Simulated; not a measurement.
**Gd2Sn2O7: which magnetic order is lowest**

Wanted: the moments of Gd2Sn2O7 and the energy of each order that was tried.

Method: PBEsol with U = 6 eV on Gd f; plane-wave spin-polarised DFT, collinear, default PAW files, self-consistent single point.

**Measured values to reproduce.**

“Magnetic ordering in Gd2Sn2O7: the archetypal Heisenberg pyrochlore antiferromagnet” (2006, arxiv:cond-mat/0602138) reports for Gd2Sn2O7, pyrochlore, by powder neutron diffraction, Rietveld refinement (160Gd-enriched powder, 0.1 K): moment (ordered moment per Gd3+) 6 ± 1 μB [Imprecise: scaled from magnetic to nuclear peaks, with uncertain Gd isotopic composition …].

This is a report of a sequence of runs, with most program output left out.

## Step 1: The starting structure

The structure is cubic, space group Fd-3m (No. 227). Conventional cell: a = 10.489 Å, b = 10.489 Å, c = 10.489 Å, α = 90.00°, β = 90.00°, γ = 90.00°. Nearest to Gd lie 8 O at 2.27 to 2.53 Å. Nearest to Sn lie 6 O at 2.06 Å. O has 4 Gd at 2.27 Å nearest. O has 2 Sn at 2.06 Å and 2 Gd at 2.53 Å nearest. Farther neighbours and most contacts between anions are not listed.

## Step 2: Run 1 (ferro ++++)

A self-consistent run from these starting moments shows which magnetic state they lead to.

All moments start parallel, the simplest order.

Contents of input.yaml:

```yaml
crystal:
  lattice:
    - [0.0, 5.24458953, 5.24458953]
    - [5.24458953, 0.0, 5.24458953]
    - [5.24458953, 5.24458953, 0.0]
  atoms:
    - { symbol: Gd, position: [0.625, 0.625, 0.625], spin: 7.0 }
    - { symbol: Gd, position: [0.125, 0.625, 0.625], spin: 7.0 }
    - { symbol: Gd, position: [0.625, 0.625, 0.125], spin: 7.0 }
    - { symbol: Gd, position: [0.625, 0.125, 0.625], spin: 7.0 }
    - { symbol: Sn, position: [0.125, 0.125, 0.125] }
    - { symbol: Sn, position: [0.625, 0.125, 0.125] }
    - { symbol: Sn, position: [0.125, 0.125, 0.625] }
    - { symbol: Sn, position: [0.125, 0.625, 0.125] }
    - { symbol: O, position: [0.5, 0.5, 0.5] }
    - { symbol: O, position: [0.75, 0.75, 0.75] }
    - { symbol: O, position: [0.78923676, 0.78923676, 0.21076324] }
    - { symbol: O, position: [0.03923676, 0.03923676, 0.46076324] }
    - { symbol: O, position: [0.21076324, 0.78923676, 0.21076324] }
    - { symbol: O, position: [0.21076324, 0.78923676, 0.78923676] }
    - { symbol: O, position: [0.78923676, 0.21076324, 0.21076324] }
    - { symbol: O, position: [0.78923676, 0.21076324, 0.78923676] }
    - { symbol: O, position: [0.21076324, 0.21076324, 0.78923676] }
    - { symbol: O, position: [0.46076324, 0.03923676, 0.03923676] }
    - { symbol: O, position: [0.03923676, 0.46076324, 0.46076324] }
    - { symbol: O, position: [0.46076324, 0.46076324, 0.03923676] }
    - { symbol: O, position: [0.46076324, 0.03923676, 0.46076324] }
    - { symbol: O, position: [0.03923676, 0.46076324, 0.03923676] }
magnetization:
  spin_polarized: true
kpoints:
  mp_grid: { grid: [6, 6, 6] }
hamiltonian:
  xc: pbesol
  hubbard: { sites: [{ species: Gd, l: f, u_eff: 6.0 }] }
scf:
  occupations: { method: fermi_dirac, width: 0.02 }
  lower_state_search: "off"
checkpoint:
  write: ground.run
  compress: false
  write_wavefunctions: false
  write_every: 100000
```

Launch:

```bash
$ dft run input.yaml --threads 32 --pin off --max-ram 143360MiB --backend cuda --events-out ev --progress --plain --runs-dir out
```

Elapsed: 3.2 s, on 1 × NVIDIA GB200 with 32 threads of Arm Neoverse V2, shared host; peak memory 1.3 GiB; 17 s of CPU time.

Site moment by atom:

| atom | site moment (μB) |
| --- | --- |
| Gd1 | 6.85 |
| Gd2 | 6.85 |
| Gd3 | 6.85 |
| Gd4 | 6.85 |
| Sn5 | 0.00 |
| Sn6 | 0.00 |
| Sn7 | 0.00 |
| Sn8 | 0.00 |
| O9 | -0.03 |
| O10 | -0.03 |
| O11 | -0.01 |
| O12 | -0.01 |
| O13 | -0.01 |
| O14 | -0.01 |
| O15 | -0.01 |
| O16 | -0.01 |
| O17 | -0.01 |
| O18 | -0.01 |
| O19 | -0.01 |
| O20 | -0.01 |
| O21 | -0.01 |
| O22 | -0.01 |

The run ends ferromagnetic, with moments up to 6.85 μB.

## Step 3: Start 2: antiferro ++−−

Now an order with opposed moments, at the same cutoff and smearing.

Changes to input.yaml since step 2:

```diff
@@ -8,4 +8,4 @@
     - { symbol: Gd, position: [0.125, 0.625, 0.625], spin: 7.0 }
-    - { symbol: Gd, position: [0.625, 0.625, 0.125], spin: 7.0 }
-    - { symbol: Gd, position: [0.625, 0.125, 0.625], spin: 7.0 }
+    - { symbol: Gd, position: [0.625, 0.625, 0.125], spin: -7.0 }
+    - { symbol: Gd, position: [0.625, 0.125, 0.625], spin: -7.0 }
     - { symbol: Sn, position: [0.125, 0.125, 0.125] }
```

Run time: 3.9 s. Hardware: 1 × NVIDIA GB200 with 32 threads; peak memory 1.8 GiB; 43 s of CPU time.

Site moment by atom:

```csv
atom,site moment (μB)
Gd1,6.84
Gd2,6.84
Gd3,-6.84
Gd4,-6.84
Sn5,0.00
Sn6,0.00
Sn7,0.00
Sn8,0.00
O9,0.00
O10,0.00
O11,0.00
O12,0.00
O13,0.00
O14,-0.01
O15,0.01
O16,0.00
O17,0.00
O18,0.01
O19,-0.01
O20,0.00
O21,0.00
O22,0.00
```

The run ends antiferromagnetic, with moments up to 6.84 μB, 0.198 meV an atom below the first run in free energy.

## Step 4: Run 3 (ferri +++−)

The density is converged from the given moments; the state reached depends on that start.

Changes to input.yaml since step 3:

```diff
@@ -8,3 +8,3 @@
     - { symbol: Gd, position: [0.125, 0.625, 0.625], spin: 7.0 }
-    - { symbol: Gd, position: [0.625, 0.625, 0.125], spin: -7.0 }
+    - { symbol: Gd, position: [0.625, 0.625, 0.125], spin: 7.0 }
     - { symbol: Gd, position: [0.625, 0.125, 0.625], spin: -7.0 }
```

Elapsed: 3.7 s, on 1 × NVIDIA GB200 with 32 threads; peak memory 1.6 GiB; 31 s of CPU time.

Site moment by atom:

```
atom  site moment (μB)
 Gd1              6.85
 Gd2              6.85
 Gd3              6.85
 Gd4             -6.84
 Sn5              0.00
 Sn6              0.00
 Sn7              0.00
 Sn8              0.00
  O9             -0.01
 O10             -0.01
 O11             -0.01
 O12              0.00
 O13             -0.01
 O14             -0.01
 O15              0.00
 O16              0.00
 O17              0.00
 O18              0.00
 O19             -0.01
 O20             -0.01
 O21              0.00
 O22             -0.01
```

The run ends ferrimagnetic, with moments up to 6.85 μB, 0.149 meV an atom below the first run in free energy.

## Step 5: Energies of the orders

Lowest of the starts tried; no proof of the ground state. Ranking, by row:

```
   typed order        final state  order kept  energy over the lowest (meV an atom)  energy (meV a magnetic atom)  largest moment (μB)  net moment (μB a cell)  atoms
antiferro ++--  antiferromagnetic         yes                                     0                             0                6.845                       0     22
    ferri +++-      ferrimagnetic         yes                                  0.05                         0.273                6.845                      14     22
    ferro ++++      ferromagnetic         yes                                 0.198                          1.09                6.845                      28     22
```

## Step 6: Check by the couplings

Couplings from a run on the lowest state (constrained moments), the nearest shells, then any above a tenth of the largest J:

```csv
pair,distance (Å),mean J (meV),range within the shell (meV)
Gd–Gd,3.71,-0.126,0.069
Gd–Gd,6.42,-0.00106,0
Gd–Gd,7.42,4.7e-4,0
```

With E = −Σ J e·e over ordered pairs, summed pair by pair out to 8.29 Å, the orders cost (meV a magnetic atom):

```csv
typed order,self-consistent,from the couplings
antiferro ++--,0.0,0.0
ferri +++-,0.3,0.4
ferro ++++,1.1,1.2
```

## Step 7: Summary of results

```json
{
  "lowest state found": "antiferromagnetic (typed antiferro ++−−)",
  "largest site moment in that state": "6.84 μB",
  "net moment a cell in that state": "0 μB",
  "next state": "ferrimagnetic, 0.273 meV a magnetic atom higher"
}
```

What this shows: Of the runs that finished, the antiferromagnetic state from the start «antiferro ++−−» lies lowest, with moments up to 6.84 μB, 0.27 meV a magnetic atom below the next, a ferrimagnetic state. The two lowest states lie so close that the mesh, the functional or spin–orbit coupling could swap them. The moments on Gd change by no more than 1 % between the orders, so they keep their size. The couplings rank the orders as the self-consistent runs do; the largest miss is 0.169 meV, on an order at 0.273 meV.

**Limits.** Only 3 distinct collinear end states were compared; further patterns, canted and longer-period orders are not in the ranking. Computed site moments are spin alone, inside a sphere; measured ones hold the orbital part as well. The cell is a computed entry of a database, at its computed volume; whether it is the phase that this substance takes at low temperature was not checked, so the results belong to this structure alone. The program's own search for lower states was off in the run that this rests on. The 4f shell is half filled, so it carries no orbital moment to first order.

Comparison with the measured values:

```
        quantity  measured  PBEsol with U = 6 eV on Gd f
moment (Gd) (μB)         6                6.84 (+14.1 %)
```

Measured values from arxiv:cond-mat/0602138 (2006).

How well it matches: The moment is off by +14.1 %. No cell relaxation is part of this session.

[Logs and program files are shortened in this print: banners, set-up blocks, solver, clock and traceback lines can be left out without a mark of their own.]

[Logs are printed without paths, hosts, clocks, repeated set-up lines and the standing remarks that a program may print on its own settings, such as how far it seeks lower states.]

[Hosts, paths, dates, database ids (printed as entryN), source tags and the programs' standing remarks are cut or masked in the printed files.]

[Where a cell is said to come from a database of computed structures, the database is the Materials Project.]
